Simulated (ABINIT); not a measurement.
Related calculations, starting from Ga2O3 (R-3c).

```xyz
10
Lattice="2.4987 1.4426 4.4835 -2.4987 1.4426 4.4835 0.0000 -2.8852 4.4835" Properties=species:S:1:pos:R:3 pbc="T T T"
Ga    0.0000    0.0000   11.5082
Ga    0.0000    0.0000    8.6678
Ga    0.0000    0.0000    1.9425
Ga    0.0000    0.0000    4.7829
O     0.7575    1.5732    5.6044
O     0.9837   -1.4426    5.6044
O    -1.7412   -0.1306    5.6044
O    -0.7575   -1.5732    7.8462
O     1.7412    0.1306    7.8462
O    -0.9837    1.4426    7.8462
```

The cell and positions are those that the Materials Project relaxed with its own functionals (PBE, PBE+U or r2SCAN), kept fixed. This is not the form that Ga2O3 usually takes at ambient conditions.

G0W0 on PBE (2×2×2 mesh, Godby-Needs plasmon pole), bands and screening cutoff raised together. Program: ABINIT 10.8.3.

| run | 1000 / bands | G0W0 gap (eV) |
| --- | --- | --- |
| 505 bands, screening to 201.4 eV | 1.98 | 4.304 |
| 366 bands, screening to 157 eV | 2.732 | 4.269 |
| 267 bands, screening to 120.8 eV | 3.745 | 4.233 |
| 194 bands, screening to 90.6 eV | 5.155 | 4.163 |
| 115 bands, screening to 50.3 eV | 8.696 | 4.347 |

Q: Fit the values against 1000 / bands by a straight line and predict the withheld run, 148 bands, screening to 68.6 eV (1000 / bands = 6.757). How good is the prediction?

Least squares: the means are x = 4.462 and y = 4.263 eV; Σ(x − x̄)(y − ȳ) = 0.1957 and Σ(x − x̄)² = 28.07, so the slope is 0.006973.

G0W0: 4.232 +0.00697 x eV, with an r.m.s. residual of 0.061 eV. It predicts 4.279 eV; the run gave 4.204 eV, a miss of −0.075 eV, 41 % of the range of the series. The form is too simple for this series: the cheapest rung is not yet where the law holds.

With all rows in place the slope between neighbours lies between -0.04967 and +0.07375, so the series is no line and its intercept is not to be trusted.

Limits: not at the basis limit; no spin-orbit coupling; coarse k mesh.

Wall times in the study that this comes from, which may hold more runs than are used here (ABINIT, PBE, Ga2O3, 10 atoms, cutoff 45 Ha), all on 4 MPI ranks of Arm Neoverse V1, shared host:

| run | k-mesh | bands | screening cutoff | frequencies | wall time |
| --- | --- | --- | --- | --- | --- |
| SCF | 4×4×4 | – | – | – | 2.7 min |
| states at fixed density | 2×2×2 | 555 | – | – | 9.5 min |
| screening | 2×2×2 | 115 | 1.9 Ha | plasmon pole | 58 s |
| G0W0 self-energy | 2×2×2 | 115 | 1.9 Ha | plasmon pole | 12 s |
| screening | 2×2×2 | 148 | 2.5 Ha | plasmon pole | 93 s |
| G0W0 self-energy | 2×2×2 | 148 | 2.5 Ha | plasmon pole | 13 s |
| screening | 2×2×2 | 194 | 3.3 Ha | plasmon pole | 2.3 min |
| G0W0 self-energy | 2×2×2 | 194 | 3.3 Ha | plasmon pole | 17 s |
| screening | 2×2×2 | 267 | 4.4 Ha | plasmon pole | 3.7 min |
| G0W0 self-energy | 2×2×2 | 267 | 4.4 Ha | plasmon pole | 37 s |
| screening | 2×2×2 | 366 | 5.8 Ha | plasmon pole | 7.6 min |
| G0W0 self-energy | 2×2×2 | 366 | 5.8 Ha | plasmon pole | 93 s |
| screening | 2×2×2 | 505 | 7.4 Ha | plasmon pole | 12 min |
| G0W0 self-energy | 2×2×2 | 505 | 7.4 Ha | plasmon pole | 3.8 min |

Each time is that of one step. Some steps read the files of earlier runs, which need not all be listed here.

[Paths, hosts, dates, memory and timing lines, banners, echoed tables and standing remarks are left out of the program output.]

[Logs are printed without paths, hosts, clocks, repeated set-up lines and the standing remarks that a program may print on its own settings, such as how far it seeks lower states.]

[Runs of the session that timed out or met a known fault of the program may be left out.]

[Hosts, paths, dates, database ids (printed as entryN), source tags and the programs' standing remarks are cut or masked in the printed files.]

[G0W0 gaps are taken among the corrected bands and points alone; a level outside them can change the order at an edge.]

[Where the unnamed code stands beside ABINIT at settings called matched, ABINIT's density can come from a denser mesh and the files from another edition; pairs whose starting gaps differed by over 0.03 eV were left out, so agreement reads better than it is.]
